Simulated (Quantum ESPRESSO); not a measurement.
# Li2CuO2: parallel and opposed starts

Wanted: the moments of Li2CuO2 and the energy of each order that was tried.

Method: PBE with U = 6 eV on Cu d (ortho-atomic projectors); plane waves with GBRV 1.5 PBE potentials, no spin-orbit coupling, in Quantum ESPRESSO 7.5.

The experiments to compare with:

For Li2CuO2, orthorhombic Immm (earlier literature powder), “Refined Spin Wave Model and Multi-magnon Bound States in Li2CuO2” (2023, arxiv:2303.15639) quotes earlier work: moment (ordered moment per Cu2+) 0.96 ± 0.04 μB [Literature value from an earlier neutron study, cited in passing].

## 1. The structure

It takes space group Immm (No. 71, orthorhombic). The conventional cell has a = 2.860 Å, b = 3.654 Å, c = 9.377 Å, α = 90.00°, β = 90.00°, γ = 90.00°. Nearest to Li lie 4 O at 1.94 to 1.97 Å. Nearest to Cu lie 4 O at 1.96 Å. O has 4 Li at 1.94 to 1.97 Å and 2 Cu at 1.96 Å nearest. Farther neighbours and most contacts between anions are not listed.

The cell comes from the Crystallography Open Database.

## 2. Run 1, typed as ferro +

The signs are those of the starting moments on the seeded atoms, the atoms that are given a moment.

Input file pw.in:

```
&CONTROL
  calculation = 'scf'
  prefix = 'pwscf'
  outdir = './tmp'
  pseudo_dir = './pseudo'
  disk_io = 'nowf'
/
&SYSTEM
  ibrav = 0
  celldm(1) = 8
  nat = 5
  ntyp = 3
  ecutwfc = 40
  ecutrho = 280
  nbnd = 28
  occupations = 'smearing'
  smearing = 'fd'
  degauss = 0.00367493
  nspin = 2
  starting_magnetization(1) = 0
  starting_magnetization(2) = 0.0526
  starting_magnetization(3) = 0
/
&ELECTRONS
  conv_thr = 1d-08
  electron_maxstep = 150
  mixing_beta = 0.3
/
ATOMIC_SPECIES
Li      6.9400 li_pbe_v1.4.uspp.F.UPF
Cu     63.5460 cu_pbe_v1.2.uspp.F.UPF
O      15.9990 o_pbe_v1.2.uspp.F.UPF
CELL_PARAMETERS alat
  -0.3378145285111    0.4316217144163    1.1075448600666
   0.3378145285111   -0.4316217144163    1.1075448600666
   0.3378145285111    0.4316217144163   -1.1075448600666
ATOMIC_POSITIONS crystal
Li      0.7869000000    0.2869000000    0.5000000000
Li      0.2131000000    0.7131000000    0.5000000000
Cu      0.5000000000    0.0000000000    0.5000000000
O       0.3577000000    0.3577000000    0.0000000000
O       0.6423000000    0.6423000000    0.0000000000
K_POINTS automatic
10 10 10 0 0 0
HUBBARD {ortho-atomic}
U Cu-3d 6.0000
```

Command:

```bash
OMP_NUM_THREADS=1 mpirun -n 4 pw.x -nk 4 -in pw.in > pw.out
```

The log of the run:

```text
Program PWSCF v.7.5 starts

     Message from routine setup:
     using ibrav=0 with symmetry is DISCOURAGED, use correct ibrav instead

     K-points division:     npool     =       4
     Subspace diagonalization in iterative solution of the eigenvalue problem:

     G-vector sticks info
     --------------------
     sticks:   dense  smooth     PW     G-vecs:    dense   smooth      PW
     Sum        1741     983    377                26175    11265    2693

     Using Slab Decomposition

     bravais-lattice index     =            0
     lattice parameter (alat)  =       8.0000  a.u.
     unit-cell volume          =     330.7295 (a.u.)^3
     number of atoms/cell      =            5
     number of atomic types    =            3
     number of electrons       =        37.00
     number of Kohn-Sham states=           28
     kinetic-energy cutoff     =      40.0000  Ry
     charge density cutoff     =     280.0000  Ry
     scf convergence threshold =      1.0E-08
     mixing beta               =       0.3000
     number of iterations used =            8  plain     mixing
     Exchange-correlation= SLA  PW   PBE  PBE
                           (   1   4   3   4   0   0   0)
     Hubbard projectors: ortho-atomic
     Hubbard parameters of DFT+U (Dudarev formulation) in eV:
     U(Cu-3d) =  6.0000

     Internal variables: lda_plus_u =T, lda_plus_u_kind = 0

     Internal variables: orbital_resolved =F, hub_pot_fix =F, apply_U = F

     celldm(1)=   8.000000  celldm(2)=   0.000000  celldm(3)=   0.000000
     celldm(4)=   0.000000  celldm(5)=   0.000000  celldm(6)=   0.000000

     crystal axes: (cart. coord. in units of alat)
               a(1) = (  -0.337815   0.431622   1.107545 )
               a(2) = (   0.337815  -0.431622   1.107545 )
               a(3) = (   0.337815   0.431622  -1.107545 )

     reciprocal axes: (cart. coord. in units 2 pi/alat)
               b(1) = ( -0.000000  1.158422  0.451449 )
               b(2) = (  1.480102 -0.000000  0.451449 )
               b(3) = (  1.480102  1.158422  0.000000 )

     PseudoPot. # 1 for Li read from file:
     li_pbe_v1.4.uspp.F.UPF
     Pseudo is Ultrasoft, Zval =  3.0
     Generated by new atomic code, or converted to UPF format
     Using radial grid of  751 points,  5 beta functions with:
                l(1) =   0
                l(2) =   0
                l(3) =   0
                l(4) =   1
                l(5) =   1
     Q(r) pseudized with 10 coefficients,  rinner =    1.150   1.150   1.150

     PseudoPot. # 2 for Cu read from file:
     cu_pbe_v1.2.uspp.F.UPF
     Pseudo is Ultrasoft + core correction, Zval = 19.0
     Generated by new atomic code, or converted to UPF format
     Using radial grid of  867 points,  6 beta functions with:
                l(1) =   0
                l(2) =   0
                l(3) =   1
                l(4) =   1
                l(5) =   2
                l(6) =   2
     Q(r) pseudized with  8 coefficients,  rinner =    1.150   1.150   1.150
                                                       1.150   1.150

     PseudoPot. # 3 for O  read from file:
     o_pbe_v1.2.uspp.F.UPF
     Pseudo is Ultrasoft + core correction, Zval =  6.0
     Generated by new atomic code, or converted to UPF format
     Using radial grid of  737 points,  5 beta functions with:
                l(1) =   0
                l(2) =   0
                l(3) =   1
                l(4) =   1
                l(5) =   2
     Q(r) pseudized with  8 coefficients,  rinner =    0.900   0.900   0.900
                                                       0.900   0.900

     atomic species   valence    mass     pseudopotential
     Li                3.00     6.94000     Li( 1.00)
     Cu               19.00    63.54600     Cu( 1.00)
     O                 6.00    15.99900     O ( 1.00)

     Starting magnetic structure
     atomic species   magnetization
     Li              0.000
     Cu              0.053
     O               0.000

      8 Sym. Ops., with inversion, found

   Cartesian axes

     site n.     atom                  positions (alat units)
         1        Li     tau(   1) = (  -0.0000000   0.4316217   0.6355092  )
         2        Li     tau(   2) = (   0.3378145   0.0000000   0.4720356  )
         3        Cu     tau(   3) = (   0.0000000   0.4316217   0.0000000  )
         4        O      tau(   4) = (  -0.0000000  -0.0000000   0.7923376  )
         5        O      tau(   5) = (  -0.0000000  -0.0000000   1.4227521  )

     number of k points=   171  Fermi-Dirac smearing, width (Ry)=  0.0037

     Number of k-points >= 100: set verbosity='high' to print them.

     Dense  grid:    26175 G-vectors     FFT dimensions: (  54,  54,  54)

     Smooth grid:    11265 G-vectors     FFT dimensions: (  40,  40,  40)

     Check: negative core charge=   -0.000003
     Generating pointlists ...
     new r_m :   0.1894 (alat units)  1.5155 (a.u.) for type    1
     new r_m :   0.1906 (alat units)  1.5247 (a.u.) for type    2
     new r_m :   0.1894 (alat units)  1.5155 (a.u.) for type    3

     Initial potential from superposition of free atoms

     starting charge      35.0985, renormalised to      37.0000

     STARTING HUBBARD OCCUPATIONS:

     =================== HUBBARD OCCUPATIONS ===================
     ------------------------ ATOM    3 ------------------------
     Tr[ns(  3)] (up, down, total) =   5.00000  3.00000  8.00000
     Atomic magnetic moment for atom   3 =   2.00000
     [... lines left out ...]
     Number of occupied Hubbard levels =    8.0000

     Atomic wfc used for Hubbard projectors are orthogonalized

     Starting wfcs are   31 randomized atomic wfcs

     Self-consistent Calculation

     iteration #  1     ecut=    40.00 Ry     beta= 0.30
     Davidson diagonalization with overlap
     ethr =  1.00E-02,  avg # of iterations =  4.0

     =================== HUBBARD OCCUPATIONS ===================
     ------------------------ ATOM    3 ------------------------
     Tr[ns(  3)] (up, down, total) =   4.40787  1.25314  5.66101
     Atomic magnetic moment for atom   3 =   3.15473
     [... lines left out ...]
     Number of occupied Hubbard levels =    5.6610

     total energy              =    -490.93267993 Ry
     estimated scf accuracy    <      17.20551199 Ry

     total magnetization       =     3.07 Bohr mag/cell
     absolute magnetization    =     3.39 Bohr mag/cell

     iteration #  2     ecut=    40.00 Ry     beta= 0.30
     Davidson diagonalization with overlap
     ethr =  1.00E-02,  avg # of iterations =  3.0

     total energy              =    -496.92797754 Ry
     estimated scf accuracy    <       8.62423919 Ry

     total magnetization       =     0.16 Bohr mag/cell
     absolute magnetization    =     0.17 Bohr mag/cell

     iteration #  3     ecut=    40.00 Ry     beta= 0.30
     Davidson diagonalization with overlap
     ethr =  1.00E-02,  avg # of iterations =  2.0

     total energy              =    -497.23612523 Ry
     estimated scf accuracy    <       1.90255550 Ry

     total magnetization       =     0.77 Bohr mag/cell
     absolute magnetization    =     0.81 Bohr mag/cell

     [... further iterations left out ...]

     iteration # 14     ecut=    40.00 Ry     beta= 0.30
     Davidson diagonalization with overlap
     ethr =  8.08E-09,  avg # of iterations =  2.0

     total energy              =    -497.44440228 Ry
     estimated scf accuracy    <       0.00000099 Ry

     total magnetization       =     1.00 Bohr mag/cell
     absolute magnetization    =     1.10 Bohr mag/cell

     iteration # 15     ecut=    40.00 Ry     beta= 0.30
     Davidson diagonalization with overlap
     ethr =  2.68E-09,  avg # of iterations =  1.9

     total energy              =    -497.44440234 Ry
     estimated scf accuracy    <       0.00000010 Ry

     total magnetization       =     1.00 Bohr mag/cell
     absolute magnetization    =     1.10 Bohr mag/cell

     iteration # 16     ecut=    40.00 Ry     beta= 0.30
     Davidson diagonalization with overlap
     ethr =  2.71E-10,  avg # of iterations =  2.3

     total energy              =    -497.44440239 Ry
     estimated scf accuracy    <       0.00000001 Ry

     total magnetization       =     1.00 Bohr mag/cell
     absolute magnetization    =     1.10 Bohr mag/cell

     iteration # 17     ecut=    40.00 Ry     beta= 0.30
     Davidson diagonalization with overlap
     ethr =  2.70E-11,  avg # of iterations =  2.0

     Magnetic moment per site  (integrated on atomic sphere of radius R)
     atom   1 (R=0.189)  charge=  2.1722  magn=  0.0044
     atom   2 (R=0.189)  charge=  2.1722  magn=  0.0044
     atom   3 (R=0.191)  charge= 16.4439  magn=  0.6704
     atom   4 (R=0.189)  charge=  5.3724  magn=  0.1528
     atom   5 (R=0.189)  charge=  5.3724  magn=  0.1528

     End of self-consistent calculation

     =================== HUBBARD OCCUPATIONS ===================
     ------------------------ ATOM    3 ------------------------
     Tr[ns(  3)] (up, down, total) =   4.92574  4.27554  9.20127
     Atomic magnetic moment for atom   3 =   0.65020
     [... lines left out ...]
     Number of occupied Hubbard levels =    9.2013

     Number of k-points >= 100: set verbosity='high' to print the bands.

     the Fermi energy is     7.1684 ev

!    total energy              =    -497.44440239 Ry
     estimated scf accuracy    <          4.4E-09 Ry
     smearing contrib. (-TS)   =      -0.00000000 Ry
     internal energy E=F+TS    =    -497.44440239 Ry

     The total energy is F=E-TS. E is the sum of the following terms:
     one-electron contribution =    -427.36166513 Ry
     hartree contribution      =     226.78414648 Ry
     xc contribution           =     -60.51134169 Ry
     ewald contribution        =    -236.44066904 Ry
     Hubbard energy            =       0.08512699 Ry

     total magnetization       =     1.00 Bohr mag/cell
     absolute magnetization    =     1.10 Bohr mag/cell

     convergence has been achieved in  17 iterations

=------------------------------------------------------------------------------=
   JOB DONE.
=------------------------------------------------------------------------------=
```

The job ended after 93 s (4 MPI ranks of AMD EPYC 7R13 (Zen 3), shared host; peak memory 0.65 GiB; 6.2 min of CPU time).

Spin moment in the atom's sphere by atom:

| atom | spin moment in the atom's sphere (μB) |
| --- | --- |
| Li1 | 0.004 |
| Li2 | 0.004 |
| Cu3 | 0.670 |
| O4 | 0.153 |
| O5 | 0.153 |

Read from the output:

```
smearing term TS       : 3.68e-8 eV
magnetization          : 1 μB
absolute magnetization : 1.102 μB
final state            : ferromagnetic
```

Spin density in the ac plane of the conventional cell at fractional y = 0.000, with atoms of Li and Cu and O within 0.2 Å of it.

Values in e/Å³, 24 rows by 14 columns, each cell a mean:
```
0.0 0.0 0.0 0.0 0.0 0.0 0.0 0.0 0.0 0.0 0.0 0.0 0.0 0.0
0.0 0.0 0.0 0.0 0.0 0.0 0.0 0.0 0.0 0.0 0.0 0.0 0.0 0.0
0.0 0.0 0.0 0.0 0.0 0.0 0.0 0.0 0.0 0.0 0.0 0.0 0.0 0.0
0.0 0.0 0.0 0.0 0.0 0.0 0.0 0.0 0.0 0.0 0.0 0.0 0.0 0.0
0.0 0.0 0.0 0.0 0.0 0.0 0.0 0.0 0.0 0.0 0.0 0.0 0.0 0.0
0.0 0.0 0.0 0.0 0.0 0.0 0.0 0.0 0.0 0.0 0.0 0.0 0.0 0.0
0.0 0.0 0.0 0.0 0.0 0.0 0.0 0.0 0.0 0.0 0.0 0.0 0.0 0.0
0.2 0.1 0.1 0.0 0.0 0.0 0.0 0.0 0.0 0.0 0.0 0.1 0.1 0.2
0.4 0.3 0.2 0.1 0.0 0.0 0.0 0.0 0.0 0.0 0.0 0.1 0.2 0.4
0.2 0.2 0.1 0.0 0.0 0.0 0.0 0.0 0.0 0.0 0.0 0.0 0.1 0.2
0.0 0.0 0.0 0.0 0.2 0.6 0.7 0.3 0.7 0.4 0.1 0.0 0.0 0.0
0.0 0.0 0.0 0.0 0.1 1.0 3.0 3.3 2.6 0.7 0.1 0.0 0.0 0.0
0.0 0.0 0.0 0.0 0.2 1.1 2.2 1.9 2.1 0.9 0.1 0.0 0.0 0.0
0.1 0.1 0.0 0.0 0.1 0.2 0.1 0.0 0.1 0.1 0.0 0.0 0.0 0.1
0.4 0.3 0.1 0.0 0.0 0.0 0.0 0.0 0.0 0.0 0.0 0.0 0.2 0.3
0.3 0.3 0.2 0.1 0.0 0.0 0.0 0.0 0.0 0.0 0.0 0.1 0.2 0.3
0.1 0.1 0.1 0.0 0.0 0.0 0.0 0.0 0.0 0.0 0.0 0.0 0.1 0.1
0.0 0.0 0.0 0.0 0.0 0.0 0.0 0.0 0.0 0.0 0.0 0.0 0.0 0.0
0.0 0.0 0.0 0.0 0.0 0.0 0.0 0.0 0.0 0.0 0.0 0.0 0.0 0.0
0.0 0.0 0.0 0.0 0.0 0.0 0.0 0.0 0.0 0.0 0.0 0.0 0.0 0.0
0.0 0.0 0.0 0.0 0.0 0.0 0.0 0.0 0.0 0.0 0.0 0.0 0.0 0.0
0.0 0.0 0.0 0.0 0.0 0.0 0.0 0.0 0.0 0.0 0.0 0.0 0.0 0.0
0.0 0.0 0.0 0.0 0.0 0.0 0.0 0.0 0.0 0.0 0.0 0.0 0.0 0.0
0.0 0.0 0.0 0.0 0.0 0.0 0.0 0.0 0.0 0.0 0.0 0.0 0.0 0.0
```
Columns run along a (2.9 Å), rows up along c (9.4 Å), edges of the conventional cell, whose origin can differ from the input's. Atoms in or near the plane, at fractional coordinates: Li at (0.50, 0.79), Li at (0.50, 0.21), Cu at (0.50, 0.50), O at (0.00, 0.36), O at (0.00, 0.64).

Valence density in the ac plane of the conventional cell at fractional y = 0.000, with atoms of Li and Cu and O within 0.2 Å of it. It is the smooth field of the valence electrons, not physical close to the nuclei.

Ten steps, logarithmic in the rise over the least value, from '_' (0 e/Å³) to '@' (61 e/Å³), each cell a mean:
```
____________________________
____________________________
____________________________
____________......__________
__________::++**++::________
__________::==++==::________
::::....______________....::
====--::..__________..::--==
++++==::..__________..--==++
==----::..............::----
........::--++**++--::......
______..==##@@@@%%**--..____
____....--**%%%%##++--....__
::::::....::------::....::::
====--::....______....::--==
++++==::..__________..--==++
----::..____________....::--
......____..::::..______....
__________--++**++::________
__________..--==--..________
____________________________
____________________________
____________________________
____________________________
```
Columns run along a (2.9 Å), rows up along c (9.4 Å), edges of the conventional cell, whose origin can differ from the input's. Atoms in or near the plane, at fractional coordinates: Li at (0.50, 0.79), Li at (0.50, 0.21), Cu at (0.50, 0.50), O at (0.00, 0.36), O at (0.00, 0.64).

[end of part 1 of 3]

[Logs and program files are shortened in this print: banners, set-up blocks, solver, clock and traceback lines can be left out without a mark of their own.]

[Logs are printed without paths, hosts, clocks, repeated set-up lines and the standing remarks that a program may print on its own settings, such as how far it seeks lower states.]

[Hosts, paths, dates, database ids (printed as entryN), source tags and the programs' standing remarks are cut or masked in the printed files.]

[Where a cell is said to come from a database of computed structures, the database is the Materials Project.]
